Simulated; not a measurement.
## Charge state −1 of H_O in Li3VO4 (Pmn2_1)

One charge state (−1) of a hydrogen on a lattice site in Li3VO4 (Pmn2_1), run in a cell of 64 host atoms with 1 O taken out and 1 H put in.

Main program and level: unnamed code; plane-wave PAW DFT, PBEsol; relaxation and single points of a defect supercell at fixed charge in a uniform background.

### Step 1. Starting point

The cell holds 64 atoms: 24 Li, 8 V, 31 O and 1 H. Its edges and angles: a = 9.648 Å, b = 9.648 Å, c = 9.648 Å, α = 98.7°, β = 111.7°, γ = 118.7°. It derives from Li3VO4 (space group Pmn2_1). Nearest the centre at fractional (0.645, 0.668, 0.702): H52 at 0.00 Å, V32 at 1.72 Å, Li10 at 1.96 Å, Li16 at 1.98 Å, Li24 at 1.98 Å, O61 at 2.77 Å, O56 at 2.82 Å, O47 at 2.83 Å. The cell carries charge −1.

Known beforehand: the electronic dielectric constant, (3.25, 3.13, 3.33), and the static one, (6.65, 6.29, 7.70), from a response run on this crystal (DFPT, PBEsol) at that run's own cell.

The cell's shortest repeat is 9.6 Å.

Spin is on, and the cell's moment is fixed at 2 μB.

### Step 2. Relaxation, PBEsol

Each atom starts 0.05 Å or so off its site in a random direction. Forces are taken at one point at (¼, ¼, ¼). The cell holds 1 electron more than the neutral one, with a uniform background that keeps it neutral on the whole. The moment is locked at 2 μB to get this spin state; other moments, where tried, are runs of their own.

File qm1_M2.relax/input.yaml:

```yaml
crystal:
  lattice:
    - [-6.28601216, 5.41796067, 4.92165736]
    - [6.28601216, -5.41796067, 4.92165736]
    - [6.28601216, 5.41796067, -4.92165736]
  atoms:
    - { symbol: Li, position: [0.33914451, 0.12883353, 0.45779915] }
    - { symbol: Li, position: [0.33914451, 0.62883353, 0.95779915] }
    - { symbol: Li, position: [0.83914451, 0.12883353, 0.95779915] }
    - { symbol: Li, position: [0.83914451, 0.62883353, 0.45779915] }
    - { symbol: Li, position: [0.42103438, 0.38134536, 0.29220085] }
    - { symbol: Li, position: [0.42103438, 0.88134536, 0.79220085] }
    - { symbol: Li, position: [0.92103438, 0.38134536, 0.79220085] }
    - { symbol: Li, position: [0.92103438, 0.88134536, 0.29220085] }
    - { symbol: Li, position: [0.42103438, 0.12883353, 0.03968902] }
    - { symbol: Li, position: [0.42103438, 0.62883353, 0.53968902] }
    - { symbol: Li, position: [0.92103438, 0.12883353, 0.53968902] }
    - { symbol: Li, position: [0.92103438, 0.62883353, 0.03968902] }
    - { symbol: Li, position: [0.33914451, 0.38134536, 0.71031098] }
    - { symbol: Li, position: [0.33914451, 0.88134536, 0.21031098] }
    - { symbol: Li, position: [0.83914451, 0.38134536, 0.21031098] }
    - { symbol: Li, position: [0.83914451, 0.88134536, 0.71031098] }
    - { symbol: Li, position: [0.08861835, 0.25533765, 0.33328069] }
    - { symbol: Li, position: [0.08861835, 0.75533765, 0.83328069] }
    - { symbol: Li, position: [0.58861835, 0.25533765, 0.83328069] }
    - { symbol: Li, position: [0.58861835, 0.75533765, 0.33328069] }
    - { symbol: Li, position: [0.17205696, 0.25533765, 0.91671931] }
    - { symbol: Li, position: [0.17205696, 0.75533765, 0.41671931] }
    - { symbol: Li, position: [0.67205696, 0.25533765, 0.41671931] }
    - { symbol: Li, position: [0.67205696, 0.75533765, 0.91671931] }
    - { symbol: V, position: [0.08546854, 0.00052658, 0.08494196] }
    - { symbol: V, position: [0.08546854, 0.50052658, 0.58494196] }
    - { symbol: V, position: [0.58546854, 0.00052658, 0.58494196] }
    - { symbol: V, position: [0.58546854, 0.50052658, 0.08494196] }
    - { symbol: V, position: [0.16558462, 0.00052658, 0.66505804] }
    - { symbol: V, position: [0.16558462, 0.50052658, 0.16505804] }
    - { symbol: V, position: [0.66558462, 0.00052658, 0.16505804] }
    - { symbol: V, position: [0.66558462, 0.50052658, 0.66505804] }
    - { symbol: O, position: [0.21519257, 0.1676592, 0.27234663] }
    - { symbol: O, position: [0.21519257, 0.6676592, 0.77234663] }
    - { symbol: O, position: [0.71519257, 0.1676592, 0.77234663] }
    - { symbol: O, position: [0.71519257, 0.6676592, 0.27234663] }
    - { symbol: O, position: [0.41314872, 0.32682811, 0.08632061] }
    - { symbol: O, position: [0.41314872, 0.82682811, 0.58632061] }
    - { symbol: O, position: [0.91314872, 0.32682811, 0.58632061] }
    - { symbol: O, position: [0.91314872, 0.82682811, 0.08632061] }
    - { symbol: O, position: [0.21519257, 0.44284594, 0.54753337] }
    - { symbol: O, position: [0.21519257, 0.94284594, 0.04753337] }
    - { symbol: O, position: [0.71519257, 0.44284594, 0.04753337] }
    - { symbol: O, position: [0.71519257, 0.94284594, 0.54753337] }
    - { symbol: O, position: [0.14531257, 0.44284594, 0.97765337] }
    - { symbol: O, position: [0.14531257, 0.94284594, 0.47765337] }
    - { symbol: O, position: [0.64531257, 0.44284594, 0.47765337] }
    - { symbol: O, position: [0.64531257, 0.94284594, 0.97765337] }
    - { symbol: O, position: [0.14531257, 0.1676592, 0.70246663] }
    - { symbol: O, position: [0.14531257, 0.6676592, 0.20246663] }
    - { symbol: O, position: [0.64531257, 0.1676592, 0.20246663] }
    - { symbol: H, position: [0.64531257, 0.6676592, 0.70246663] }
    - { symbol: O, position: [0.37002561, 0.05452162, 0.81550399] }
    - { symbol: O, position: [0.37002561, 0.55452162, 0.31550399] }
    - { symbol: O, position: [0.87002561, 0.05452162, 0.31550399] }
    - { symbol: O, position: [0.87002561, 0.55452162, 0.81550399] }
    - { symbol: O, position: [0.48901763, 0.05452162, 0.43449601] }
    - { symbol: O, position: [0.48901763, 0.55452162, 0.93449601] }
    - { symbol: O, position: [0.98901763, 0.05452162, 0.93449601] }
    - { symbol: O, position: [0.98901763, 0.55452162, 0.43449601] }
    - { symbol: O, position: [0.49050749, 0.32682811, 0.66367939] }
    - { symbol: O, position: [0.49050749, 0.82682811, 0.16367939] }
    - { symbol: O, position: [0.99050749, 0.32682811, 0.16367939] }
    - { symbol: O, position: [0.99050749, 0.82682811, 0.66367939] }
  host:
    repeats: [1, 1, 1]
    atoms:
      - { symbol: Li, position: [0.33914451, 0.12883353, 0.45779915] }
      - { symbol: Li, position: [0.33914451, 0.62883353, 0.95779915] }
      # ... 62 more atoms of the perfect host
total_charge: -1
basis:
  ecutwfc: 420
  xc_grid: 2
hamiltonian:
  xc: pbesol
kpoints:
  mp_grid: { grid: [1, 1, 1], shift: [0.25, 0.25, 0.25] }
magnetization:
  spin_polarized: true
  initial_magnetization: 2
  spin_locking: { lock_magnetization: hard }
scf:
  occupations: { method: fixed }
  max_iter: 80
output:
  forces: true
  charged_corrections:
    epsilon: [3.25, 3.13, 3.33]
    static_epsilon: [6.65, 6.29, 7.7]
    defect_position: [0.645313, 0.667659, 0.702467]
relax:
  f_tol: 0.02
  max_steps: 80
  random_displacement: { amplitude: 0.05, seed: 4826 }
checkpoint:
  write: "../qm1_M2.relax.run"
  compress: false
  write_wavefunctions: true
  write_every: 100000
```

The run is started by

```console
$ dft run input.yaml --threads 4 --pin off --max-ram 7536MiB --backend cpu --events-out ev --progress --plain --runs-dir out
```

Numbers of over 12 decimals in the logs are rounded to 6 here.

Log:

```text
[... repeated set-up lines and file paths are left out, and long positions are rounded to six places ...]
Engine: dft, aarch64-unknown-linux-gnu
Pseudopotentials: kind: paw
Pseudopotential: Li, paw, valence charge 3, recommended cutoff 420 eV (normal), Li.paw
Pseudopotential: V, paw, valence charge 13, recommended cutoff 420 eV (normal), V.paw
Pseudopotential: O, paw, valence charge 6, recommended cutoff 420 eV (normal), O.paw
Pseudopotential: H, paw, valence charge 1, recommended cutoff 420 eV (normal), H.paw
Functional definition: PBEsol
  exchange = pbesol_x
  correlation = pbesol_c
Crystal: 64 atoms, lattice volume = 670.475 Å³
Basis set: ecut = 420 eV, 13091 PW (Γ), exchange–correlation on 144×144×144 points (8 copies of the dense FFT grid, shifted against one another)
Bands: 247, of which v1, the nominal top of the filled ones, is band 182 counted from 1 (181 counted from 0)
Symmetry: 1 space group operations
k-points: 1
Non-local potential: Li, projectors of the file, l = 0: 3, l = 1: 2, l = 2: 1
Non-local potential: V, projectors of the file, l = 0: 3, l = 1: 2, l = 2: 3, l = 3: 1
Non-local potential: O, projectors of the file, l = 0: 2, l = 1: 2, l = 2: 1
Non-local potential: H, projectors of the file, l = 0: 2, l = 1: 1
PAW form: soft (Blöchl's): semilocal exchange-correlation on the pseudo side does not see the compensation charge
PAW frozen core: V, regenerated for the run's functional, and the local potential with it (the file was generated under x = pbe(κ = 0.804, μ = 0.219515), c = pbe(β = 0.066725))
PAW frozen core: O, regenerated for the run's functional, and the local potential with it (the file was generated under x = pbe(κ = 0.804, μ = 0.219515), c = pbe(β = 0.066725))
PAW one-centre angular grid: Li, 110 points (default); XC on 64 Gauss nodes
PAW one-centre angular grid: V, 590 points (default); XC on 64 Gauss nodes
PAW one-centre angular grid: O, 110 points (default); XC on 64 Gauss nodes
PAW one-centre angular grid: H, 110 points (default); XC on 64 Gauss nodes
Initial density: superposition of atomic densities (chi_scale 0.1, normalization cell, long waves kept (reshape's long-wave potential 0.27 eV rms))
Starting moments: Σ|m| = 2 μB on 64 of 64 sites
Initial wavefunctions: pseudopotential atomic-orbital guess
Functional: x = pbesol(κ = 0.804, μ = 0.123457), c = pbesol(β = 0.046)
SCF iter   1: F=—  HF=-45428.654563 eV  |F-HF|=—  |Δ(HF+E_count)|=         —  Δρ=5.96e-2 (↑5.96e-2 ↓4.46e-2)  dr2=9.52e1  dr2_m=1.55e0  M=2.000 μB ∫|m|=2.106 μB  β_m=0.30  ethr=3.10e-3  ⟨swp⟩=4.0  Hψ=1260  notcnv=0  defer=118
preconditioner: auto → Resta (q_TF=auto, 2.464 Å⁻¹)  ε∞=5.0  [insulator: Δε(μ)=0.586 eV  Ē_g=11.411 eV  n_scr=170 (ndim 8)  ℏωp=22.8 eV  f_vac=0.000  ε∞_Penn≈5.0]
spin=Collinear: Resta preconditioning applied to the charge; magnetization (m = ρ↑ − ρ↓) channel mixes plain (no charge-response kernel on spin).
SCF iter   2: F=—  HF=-45421.099576 eV  |F-HF|=—  |Δ(HF+E_count)|=    7.55e0  Δρ=4.52e-2 (↑4.52e-2 ↓3.05e-2)  dr2=4.33e1  dr2_m=1.85e0  M=2.000 μB ∫|m|=2.080 μB  β_m=0.27  ethr=3.10e-3  ⟨swp⟩=3.0  Hψ=895  notcnv=0  defer=121
SCF iter   3: F=—  HF=-45418.960309 eV  |F-HF|=—  |Δ(HF+E_count)|=    2.14e0  Δρ=2.96e-2 (↑2.96e-2 ↓1.93e-2)  dr2=1.71e1  dr2_m=1.19e0  M=2.000 μB ∫|m|=2.096 μB  β_m=0.29  ethr=3.10e-3  ⟨swp⟩=2.5  Hψ=881  notcnv=0  defer=114
SCF iter   4: F=—  HF=-45417.773211 eV  |F-HF|=—  |Δ(HF+E_count)|=    1.19e0  Δρ=2.77e-2 (↑2.77e-2 ↓1.37e-2)  dr2=1.31e1  dr2_m=7.62e-1  M=2.000 μB ∫|m|=2.154 μB  β_m=0.31  ethr=3.10e-3  ⟨swp⟩=2.5  Hψ=989  notcnv=0  defer=103
SCF iter   5: F=—  HF=-45418.653180 eV  |F-HF|=—  |Δ(HF+E_count)|=   8.80e-1  Δρ=2.62e-2 (↑2.62e-2 ↓1.37e-2)  dr2=1.37e1  dr2_m=6.14e-1  M=2.000 μB ∫|m|=2.157 μB  β_m=0.26  ethr=3.10e-3  ⟨swp⟩=3.0  Hψ=946  notcnv=0  defer=116
SCF iter   6: F=—  HF=-45417.790255 eV  |F-HF|=—  |Δ(HF+E_count)|=   8.63e-1  Δρ=1.78e-2 (↑1.78e-2 ↓6.30e-3)  dr2=5.41e0  dr2_m=3.33e-1  M=2.000 μB ∫|m|=2.217 μB  β_m=0.34  ethr=3.10e-3  ⟨swp⟩=2.0  Hψ=450  notcnv=0  defer=123
SCF iter   7: F=—  HF=-45417.445385 eV  |F-HF|=—  |Δ(HF+E_count)|=   3.45e-1  Δρ=1.08e-2 (↑1.08e-2 ↓2.88e-3)  dr2=1.89e0  dr2_m=1.46e-1  M=2.000 μB ∫|m|=2.234 μB  β_m=0.53  ethr=1.49e-3  ⟨swp⟩=2.0  Hψ=462  notcnv=0  defer=119
SCF iter   8: F=—  HF=-45417.509871 eV  |F-HF|=—  |Δ(HF+E_count)|=   6.45e-2  Δρ=3.78e-2 (↑3.78e-2 ↓1.75e-3)  dr2=2.07e1  dr2_m=2.15e0  M=2.000 μB ∫|m|=2.534 μB  β_m=0.48  ethr=5.19e-4  ⟨swp⟩=2.5  Hψ=535  notcnv=0  defer=116  recentre
SCF iter   9: F=—  HF=-45417.377152 eV  |F-HF|=—  |Δ(HF+E_count)|=   1.33e-1  Δρ=9.72e-3 (↑9.72e-3 ↓1.75e-3)  dr2=1.14e0  dr2_m=1.33e-1  M=2.000 μB ∫|m|=2.249 μB  β_m=0.47  ethr=5.19e-4  ⟨swp⟩=2.0  Hψ=399  notcnv=0  defer=120
SCF iter  10: F=—  HF=-45417.393595 eV  |F-HF|=—  |Δ(HF+E_count)|=   1.64e-2  Δρ=6.69e-3 (↑6.69e-3 ↓1.75e-3)  dr2=5.95e-1  dr2_m=6.40e-2  M=2.000 μB ∫|m|=2.236 μB  β_m=0.41  ethr=3.12e-4  ⟨swp⟩=2.0  Hψ=473  notcnv=0  defer=114
SCF iter  11: F=—  HF=-45417.420847 eV  |F-HF|=—  |Δ(HF+E_count)|=   2.73e-2  Δρ=7.34e-3 (↑7.34e-3 ↓2.22e-3)  dr2=8.75e-1  dr2_m=6.46e-2  M=2.000 μB ∫|m|=2.266 μB  β_m=0.29  ethr=1.64e-4  ⟨swp⟩=2.0  Hψ=584  notcnv=0  defer=109
SCF iter  12: F=—  HF=-45417.392288 eV  |F-HF|=—  |Δ(HF+E_count)|=   2.86e-2  Δρ=4.75e-3 (↑4.75e-3 ↓1.19e-3)  dr2=3.48e-1  dr2_m=3.00e-2  M=2.000 μB ∫|m|=2.245 μB  β_m=0.36  ethr=1.64e-4  ⟨swp⟩=2.0  Hψ=455  notcnv=0  defer=122
SCF iter  13: F=—  HF=-45417.386353 eV  |F-HF|=—  |Δ(HF+E_count)|=   5.94e-3  Δρ=2.79e-3 (↑2.79e-3 ↓5.95e-4)  dr2=1.21e-1  dr2_m=9.20e-3  M=2.000 μB ∫|m|=2.244 μB  β_m=0.29  ethr=9.57e-5  ⟨swp⟩=2.0  Hψ=396  notcnv=0  defer=124
SCF iter  14: F=—  HF=-45417.383182 eV  |F-HF|=—  |Δ(HF+E_count)|=   3.17e-3  Δρ=2.26e-3 (↑2.26e-3 ↓2.49e-4)  dr2=6.27e-2  dr2_m=7.58e-3  M=2.000 μB ∫|m|=2.241 μB  β_m=0.37  ethr=3.32e-5  ⟨swp⟩=2.0  Hψ=398  notcnv=0  defer=124
SCF iter  15: F=—  HF=-45417.387204 eV  |F-HF|=—  |Δ(HF+E_count)|=   4.02e-3  Δρ=3.83e-3 (↑3.83e-3 ↓3.22e-4)  dr2=1.91e-1  dr2_m=2.08e-2  M=2.000 μB ∫|m|=2.250 μB  β_m=0.24  ethr=1.72e-5  ⟨swp⟩=2.0  Hψ=396  notcnv=0  defer=126  recentre
SCF iter  16: F=—  HF=-45417.383406 eV  |F-HF|=—  |Δ(HF+E_count)|=   3.80e-3  Δρ=1.94e-3 (↑1.94e-3 ↓1.58e-4)  dr2=4.26e-2  dr2_m=5.72e-3  M=2.000 μB ∫|m|=2.236 μB  β_m=0.17  ethr=1.72e-5  ⟨swp⟩=2.0  Hψ=396  notcnv=0  defer=126
SCF iter  17: F=—  HF=-45417.383087 eV  |F-HF|=—  |Δ(HF+E_count)|=   3.20e-4  Δρ=8.06e-4 (↑8.06e-4 ↓1.36e-4)  dr2=7.76e-3  dr2_m=9.93e-4  M=2.000 μB ∫|m|=2.237 μB  β_m=0.18  ethr=1.17e-5  ⟨swp⟩=1.0  Hψ=392  notcnv=0  defer=104
[...]
SCF iter   8: F=—  HF=-45418.580382 eV  |F-HF|=—  |Δ(HF+E_count)|=   2.43e-5  Δρ=8.51e-5 (↑8.51e-5 ↓1.29e-5)  dr2=9.13e-5  dr2_m=1.11e-5  M=2.000 μB ∫|m|=2.231 μB  β_m=0.23  ethr=3.68e-8  ⟨swp⟩=1.0  Hψ=392  notcnv=0  defer=102
SCF iter   9: F=—  HF=-45418.580171 eV  |F-HF|=—  |Δ(HF+E_count)|=   2.11e-4  Δρ=1.56e-5 (↑1.56e-5 ↓8.15e-6)  dr2=4.50e-6  dr2_m=2.76e-7  M=2.000 μB ∫|m|=2.231 μB  β_m=0.25  ethr=2.51e-8  ⟨swp⟩=1.0  Hψ=392  notcnv=0  defer=102
SCF iter  10: F=—  HF=-45418.580171 eV  |F-HF|=—  |Δ(HF+E_count)|=   2.94e-8  Δρ=1.57e-5 (↑1.57e-5 ↓6.37e-6)  dr2=3.18e-6  dr2_m=3.48e-7  M=2.000 μB ∫|m|=2.231 μB  β_m=0.21  ethr=1.24e-9  ⟨swp⟩=2.0  Hψ=522  notcnv=0  defer=102
SCF iter  11: F=—  HF=-45418.580171 eV  |F-HF|=—  |Δ(HF+E_count)|=   1.21e-7  Δρ=1.09e-5 (↑1.09e-5 ↓5.17e-6)  dr2=9.60e-7  dr2_m=2.58e-7  M=2.000 μB ∫|m|=2.231 μB  β_m=0.26  ethr=8.72e-10  ⟨swp⟩=1.0  Hψ=392  notcnv=0  defer=102
SCF iter  12: F=—  HF=-45418.580171 eV  |F-HF|=—  |Δ(HF+E_count)|=   1.45e-7  Δρ=1.27e-5 (↑1.27e-5 ↓3.31e-6)  dr2=2.40e-6  dr2_m=2.12e-7  M=2.000 μB ∫|m|=2.231 μB  β_m=0.19  ethr=2.64e-10  ⟨swp⟩=2.0  Hψ=696  notcnv=0  defer=102
SCF iter  13: F=—  HF=-45418.580171 eV  |F-HF|=—  |Δ(HF+E_count)|=   3.15e-8  Δρ=3.14e-6 (↑3.14e-6 ↓2.51e-6)  dr2=1.28e-7  dr2_m=2.30e-8  M=2.000 μB ∫|m|=2.231 μB  β_m=0.28  ethr=2.64e-10  ⟨swp⟩=1.5  Hψ=394  notcnv=0  defer=102
SCF iter  14: F=—  HF=-45418.580171 eV  |F-HF|=—  |Δ(HF+E_count)|=   1.43e-8  Δρ=3.22e-6 (↑3.22e-6 ↓1.09e-6)  dr2=1.29e-7  dr2_m=1.42e-8  M=2.000 μB ∫|m|=2.231 μB  β_m=0.23  ethr=2.75e-11  ⟨swp⟩=3.0  Hψ=1045  notcnv=0
iter 15 did not close the SCF: its close was put off for a magnetic moment that had not settled (scf_convergence_deferred on its scf_iter line)
SCF iter  15: F=-45418.580171 eV  HF=-45418.580171 eV  |F-HF|=3.63e-8  |Δ(HF+E_count)|=   1.64e-9  Δρ=1.71e-6 (↑1.71e-6 ↓9.36e-7)  dr2=5.17e-8  dr2_m=3.44e-9  M=2.000 μB ∫|m|=2.231 μB  β_m=0.22  ethr=2.75e-11  ⟨swp⟩=2.0  Hψ=1083  notcnv=0
iter 16 did not close the SCF: its close was put off for a magnetic moment that had not settled (scf_convergence_deferred on its scf_iter line)
SCF iter  16: F=-45418.580171 eV  HF=-45418.580171 eV  |F-HF|=2.60e-8  |Δ(HF+E_count)|=   1.61e-9  Δρ=1.69e-6 (↑1.69e-6 ↓4.98e-7)  dr2=3.55e-8  dr2_m=4.07e-9  M=2.000 μB ∫|m|=2.231 μB  β_m=0.19  ethr=1.42e-11  ⟨swp⟩=1.0  Hψ=1026  notcnv=0
SCF iter  17: F=-45418.580171 eV  HF=-45418.580171 eV  |F-HF|=9.36e-9  |Δ(HF+E_count)|=  2.26e-10  Δρ=1.14e-6 (↑1.14e-6 ↓4.20e-7)  dr2=1.57e-8  dr2_m=2.24e-9  M=2.000 μB ∫|m|=2.231 μB  ethr=9.74e-12  ⟨swp⟩=1.0  Hψ=894  notcnv=0
SCF 8 converged in 17 iterations: F = -45418.580171 eV  dr2 = 1.57e-8
relax step   8: F+E_penalty+E_count = -45418.58017140 eV  Δ(F+E_penalty+E_count) = -1.251e-4 eV  max|allowed force component| = 4.144e-3 eV/Å  Δτ_max = 0.0033 Å  (17 SCF iters, accepted)
NSCF: frozen V_eff on 1 k-points
the band table was solved once a step of the walk had ended and its energy, with any forces and stress, was formed, with the checks that follow a solve (2030 applications of the Hamiltonian). They found nothing against the state; [...]
SCF converged after 17 iterations
Stability checked in part: among states of this total moment the steps that led to this state did not find it unstable. No probe was made; neither looks for a lower state of another moment (fixed_total_moment; see scf.lower_state_search)
Magnetization: 2.0000 μB (183.0000 up, 181.0000 down)
Absolute magnetization: 2.2396 μB (∫|ρ↑−ρ↓|, with the PAW one-centre terms)
Spin contamination: 0.0109 ħ² per cell (⟨S²⟩ above its minimum at these occupations)
Per-site moments (μB) at R_I (Å): [(0.000721644, 0.780669), (0.000189697, 0.802452), (0.000318815, 0.798570), [... 61 left out ...]
Free energy (F): -45418.580171 eV
Harris-Foulkes:  -45418.580171 eV  (|F-HF|=9.36e-9)
Internal energy: -45418.580171 eV  (E = F + TS)
E sigma→0 (E₀):  -45418.580171 eV
Fermi energy:    7.019841 (↑ 7.019841, ↓ 3.220040) eV
--- Per-component energies (eV) ---
  E_band       = -4894.167177
  E_kinetic    = 8682.987119
  E_local      = -28919.902699  (includes V_loc(G=0)·N_el)
  E_nonlocal   = 323.427753
  E_hartree    = 11270.381391
  E_xc         = -3575.695409
  E_vxc        = -4581.545804  (∫ρ·V_xc dr)
  E_paw        = -13869.210899  (= ΣΔE_a)
  E_vpaw       = -2939.972794  (= ΣTr[D̂ρ^β])
  E_aug_tail   = 0.077837  (compensation charges beyond the density's cutoff)
  E_ewald      = -19332.936623
  E_core_change = 2.291358  (= ΣΔE_core)
  E_smearing   = -0.000000  (= −TS)
  E_closure    = 0.000000  (closes the sum)
  E_deformation_potential = -14.917187  (in the stress; not in F)
  Σ components = -45418.580171   (vs F -45418.580171, Δ=0.00e0)
--- Forces (eV/Å), atoms counted from 1 ---
  atom   1  Li     0.00000490    -0.00045650    -0.00081744
  atom   2  Li     0.00020625     0.00054537     0.00054360
  [... 7 atoms left out ...]
  atom  10  Li    -0.00044335    -0.00140881    -0.00034466
  [... 2 atoms left out ...]
  atom  13  Li     0.00014664     0.00016574     0.00031282
  [... 2 atoms left out ...]
  atom  16  Li     0.00024474    -0.00052674    -0.00035159
  [... 7 atoms left out ...]
  atom  24  Li     0.00026344    -0.00012759    -0.00073325
  [... 7 atoms left out ...]
  atom  32  V      0.00094210     0.00132211     0.00051110
  [... 14 atoms left out ...]
  atom  47  O      0.00245478    -0.00095072    -0.00115428
  [... 4 atoms left out ...]
  atom  52  H     -0.00229612     0.00100761    -0.00074493
  [... 3 atoms left out ...]
  atom  56  O      0.00218516    -0.00162147    -0.00110475
  [... 4 atoms left out ...]
  atom  61  O      0.00135053    -0.00051281     0.00062786
  [... 2 atoms left out ...]
  atom  64  O      0.00036101     0.00029392     0.00100740
  max |Σ_I F_I| component: 3.41e-5 eV/Å
--- Charged-cell corrections in eV (Makov–Payne, q = -1.000 e, ε = [6.650, 6.290, 7.700]) ---
  F (periodic)     = -45418.580171  (uncorrected; the corrections below are reported, never added to it)
  E_corr1          = +0.345639  (monopole, q²α_M/2ε̄L, of the cell on which ε is isotropic)
  F Makov-Payne    = -45418.234532  (F + E_corr1; no measured alignment; for a localised charge, not one spread in a band: unchecked)
  no potential alignment in this run, which stands beside a crystal: run the host's input off dft write-host-input, and read the two finished runs by dft place-levels (neither reads a slab, a wire or a sheet, whose cell leaves a vacuum)
--- Band table (eV) ---
  k-point 0 ↑: bands = ["-59.8661", "-59.8458", "-59.8198", "-59.7887", [... 239 left out ...] "13.5917", "13.6584", "13.7696", "13.8367"]
  k-point 0 ↓: bands = ["-59.7911", "-59.7476", "-59.7215", "-59.6839", [... 239 left out ...] "13.6226", "13.6921", "13.7938", "13.8563"]
--- Relaxed structure (8 steps of the walk, 8 accepted, 0 SCFs on fresh bases) ---
  F+E_penalty+E_count = -45418.58017140 eV   max|allowed force component| = 4.144e-3 eV/Å
  atoms:
    - { symbol: Li, position: [0.342637, 0.135174, 0.461368] }
    - { symbol: Li, position: [0.337633, 0.627856, 0.957468] }
    [... 7 atoms left out ...]
    - { symbol: Li, position: [0.410393, 0.622359, 0.532271] }
    [... 2 atoms left out ...]
    - { symbol: Li, position: [0.340340, 0.380561, 0.710076] }
    [... 2 atoms left out ...]
    - { symbol: Li, position: [0.854285, 0.893544, 0.710083] }
    [... 7 atoms left out ...]
    - { symbol: Li, position: [0.674101, 0.757365, 0.927853] }
    [... 7 atoms left out ...]
    - { symbol: V, position: [0.668490, 0.500430, 0.663385] }
    [... 14 atoms left out ...]
    - { symbol: O, position: [0.641389, 0.440256, 0.468799] }
    [... 4 atoms left out ...]
    - { symbol: H, position: [0.645286, 0.670122, 0.702143] }
    [... 3 atoms left out ...]
    - { symbol: O, position: [0.876501, 0.558470, 0.823029] }
    [... 4 atoms left out ...]
    - { symbol: O, position: [0.484027, 0.325432, 0.663341] }
    [... 2 atoms left out ...]
    - { symbol: O, position: [0.991712, 0.823708, 0.662774] }
```

The job ended after 4.3 min (4 threads of Arm Neoverse V1, shared host; peak memory 2.1 GiB).

(Part 1 of 2 ends here.)

[Logs are printed without paths, hosts, clocks, repeated set-up lines and the standing remarks that a program may print on its own settings, such as how far it seeks lower states.]

[Hosts, paths, dates, database ids (printed as entryN), source tags and the programs' standing remarks are cut or masked in the printed files.]

[A defect's name tells the site on which it was built; relaxed atoms can leave that site.]

[For some hosts the program warned that the k-mesh of the response run may be too coarse for force constants and the static dielectric constant; such warnings are not shown here.]
